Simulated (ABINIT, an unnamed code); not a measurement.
# A GW run on BaSnF6 (R-3) in ABINIT, with inputs changed

A base run on BaSnF6 (R-3), then changed inputs.

Calculated with ABINIT 10.8.3; PBEsol and many-body steps on it, plane waves.

This is a report of a sequence of runs, with most program output left out.

## (1) Set-up

It takes space group R-3 (No. 148, trigonal). Conventional cell: a = 7.403 Å, b = 7.403 Å, c = 7.406 Å, α = 90.00°, β = 90.00°, γ = 120.00°. Nearest to Ba lie 12 F at 2.80 to 2.93 Å. Nearest to Sn lie 6 F at 1.98 Å. Nearest to F lie 1 Sn at 1.98 Å and 2 Ba at 2.80 to 2.93 Å. Farther neighbours and most contacts between anions are not listed.

The cell and positions are those that the Materials Project relaxed with its own functionals (PBE, PBE+U or r2SCAN), kept fixed. Spin-orbit coupling is left out unless a step names it.

## (2) Screening, 2×2×2 mesh, 110 bands, screening to 114.3 eV

This step: ABINIT 10.8.3; RPA screening on PBEsol, plane waves, norm-conserving pseudopotentials.

The RPA dielectric matrix is built and inverted for each q.

Input file run.abi:

```
acell 3*1.0 Angstrom
rprim 
  3.701286472037 2.136938740979 2.468737320700
  -3.701286472037 2.136938740979 2.468737320700
  0.000000000000 -4.273877481957 2.468737320700
ntypat 3
znucl 56 50 9
natom 8
typat 1 2 3 3 3 3 3 3
xred 
  0.000000000000 0.000000000000 0.000000000000
  0.500000000000 0.500000000000 0.500000000000
  0.270237980000 0.163880790000 0.569378450000
  0.569378450000 0.270237980000 0.163880790000
  0.836119210000 0.430621550000 0.729762020000
  0.430621550000 0.729762020000 0.836119210000
  0.729762020000 0.836119210000 0.430621550000
  0.163880790000 0.569378450000 0.270237980000
pp_dirpath "pseudos"
pseudos "Ba.upf, Sn.upf, F.upf"
ecut 36
ngkpt 2 2 2
nshiftk 1
shiftk 0 0 0
kptopt 1
chksymbreak 0
istwfk *1
occopt 1
irdwfk 1
optdriver 3
nband 110
ecuteps 4.2
inclvkb 2
awtr 1
symchi 1
indata_prefix "in"
outdata_prefix "out"
tmpdata_prefix "tmp"
```

Launch:

```console
> OMP_NUM_THREADS=1 mpirun -n 4 abinit run.abi > log
```

Run time: 31 s. Hardware: 4 MPI ranks of Arm Neoverse V2, shared host; peak memory 1.3 GiB; 2.1 min of CPU time.

Numbers from this step:

```yaml
eps_infinity_with_local_fields_on_this_mesh_along_the_program_s_q_direction: 2.423
the_same_without_local_fields: 2.640
plasma_frequency: 27.87 eV
plane_waves_in_the_screening_matrix: 335
```

Local fields lower ε∞ by 8 %. On a Γ-centred mesh this coarse the value itself is usually too large, while a short band sum pulls it down.

## (3) Base

The self-energy is evaluated for the states that the input lists, and the levels follow from it, in one-shot runs by the linearised quasiparticle equation.

This step: G0W0 on PBEsol, plane waves, norm-conserving pseudopotentials.

Edit run.abi of step 2 so:

```diff
@@ -29,8 +29,17 @@
 irdwfk 1
-optdriver 3
+optdriver 4
 nband 110
+gwcalctyp 0
+ecutsigx 36
+symsigma 1
+nkptgw 2
+kptgw 
+  0.5000000000 0.0000000000 0.0000000000
+  0.0000000000 0.0000000000 0.0000000000
+bdgw 
+  32 35
+  31 36
 ecuteps 4.2
-inclvkb 2
-awtr 1
-symchi 1
+irdscr 1
+ppmodel 1
 indata_prefix "in"
```

The job ended after 11 s (4 MPI ranks; peak memory 0.89 GiB; 43 s of CPU time).

This step gave:

| Quantity | Value |
| --- | --- |
| G0W0 gap on the points computed | 8.908 eV |
| starting gap on the mesh | 5.296 eV |
| k of the valence top | 0.5, 0, 0 |
| k of the conduction bottom | 0, 0, 0 |
| Z at the valence top | 0.802 |
| Z at the conduction bottom | 0.865 |
| least direct G0W0 gap on the computed points | 8.947 eV |

The gap on the mesh goes from 5.30 eV to 8.91 eV, a correction of +3.61 eV.

## (4) Exchange cutoff

Edit run.abi of step 3 so:

```diff
@@ -32,3 +32,3 @@
 gwcalctyp 0
-ecutsigx 36
+ecutsigx 10.8
 symsigma 1
```

It took 10 s on 4 MPI ranks; peak memory 0.83 GiB.

Numbers from this step:

* G0W0 gap on the points computed: 8.537 eV
* starting gap on the mesh: 5.296 eV
* k of the valence top: 0.5, 0, 0
* k of the conduction bottom: 0, 0, 0
* Z at the valence top: 0.802
* Z at the conduction bottom: 0.865
* least direct G0W0 gap on the computed points: 8.58 eV

## (5) Contour deformation on a plasmon-pole file

Edit run.abi of step 4 so:

```diff
@@ -31,4 +31,4 @@
 nband 110
-gwcalctyp 0
-ecutsigx 10.8
+gwcalctyp 2
+ecutsigx 36
 symsigma 1
@@ -43,3 +43,2 @@
 irdscr 1
-ppmodel 1
 indata_prefix "in"
```

Run time: 3.9 s. Hardware: 4 MPI ranks; peak memory 0.76 GiB.

The run stopped with an error after 3.9 s.

The fault put into this input: contour deformation on a plasmon-pole file.

## (6) The runs together

Times are wall times on 4 MPI ranks of Arm Neoverse V2, shared host, good to a factor of about two. A run's time includes the screening step that it read.

```tsv
run	mesh	bands	screening cutoff (eV)	DFT gap (eV)	gap on the mesh (eV)	direct (eV)	ε∞ used	time
base	2×2×2	110	114.3	5.296	8.908	8.947	2.42	42 s
exchange cutoff	2×2×2	110	114.3	5.296	8.537	8.580	2.42	41 s
```

## (7) Results

```
base            : 8.908 eV
exchange cutoff : 8.537 eV
known limits    : not at the basis limit; exchange with frozen shells missing; no spin-orbit coupling; coarse k mesh
```

In words: Exchange cutoff: −0.371 eV against base (keys changed: ecutsigx). Bands and cutoff are finite, so the gap is not at the basis limit. The miss can reach some tenths of an eV and take either sign; the mesh is an error of its own. In the G0W0 runs levels were corrected at 2 k points alone, so a gap called «on the mesh» is the least over those, and an edge elsewhere would be missed. The 2×2×2 mesh is coarse for this cell, which bears on the long-range parts of exchange and screening. The norm-conserving file of at least one element keeps a d shell over frozen s and p shells of the same row. Exchange with those shells is missing from the self-energy, an error of 0.3 to 0.9 eV in cases checked, whose sign depends on which edge lies on those atoms. The many-body steps are scalar-relativistic: spin-orbit coupling is not in them.

[Paths, hosts, dates, memory and timing lines, banners, echoed tables and standing remarks are left out of the program output.]

[Logs are printed without paths, hosts, clocks, repeated set-up lines and the standing remarks that a program may print on its own settings, such as how far it seeks lower states.]

[Runs of the session that timed out or met a known fault of the program may be left out.]

[Hosts, paths, dates, database ids (printed as entryN), source tags and the programs' standing remarks are cut or masked in the printed files.]

[G0W0 gaps are taken among the corrected bands and points alone; a level outside them can change the order at an edge.]

[Where the unnamed code stands beside ABINIT at settings called matched, ABINIT's density can come from a denser mesh and the files from another edition; pairs whose starting gaps differed by over 0.03 eV were left out, so agreement reads better than it is.]
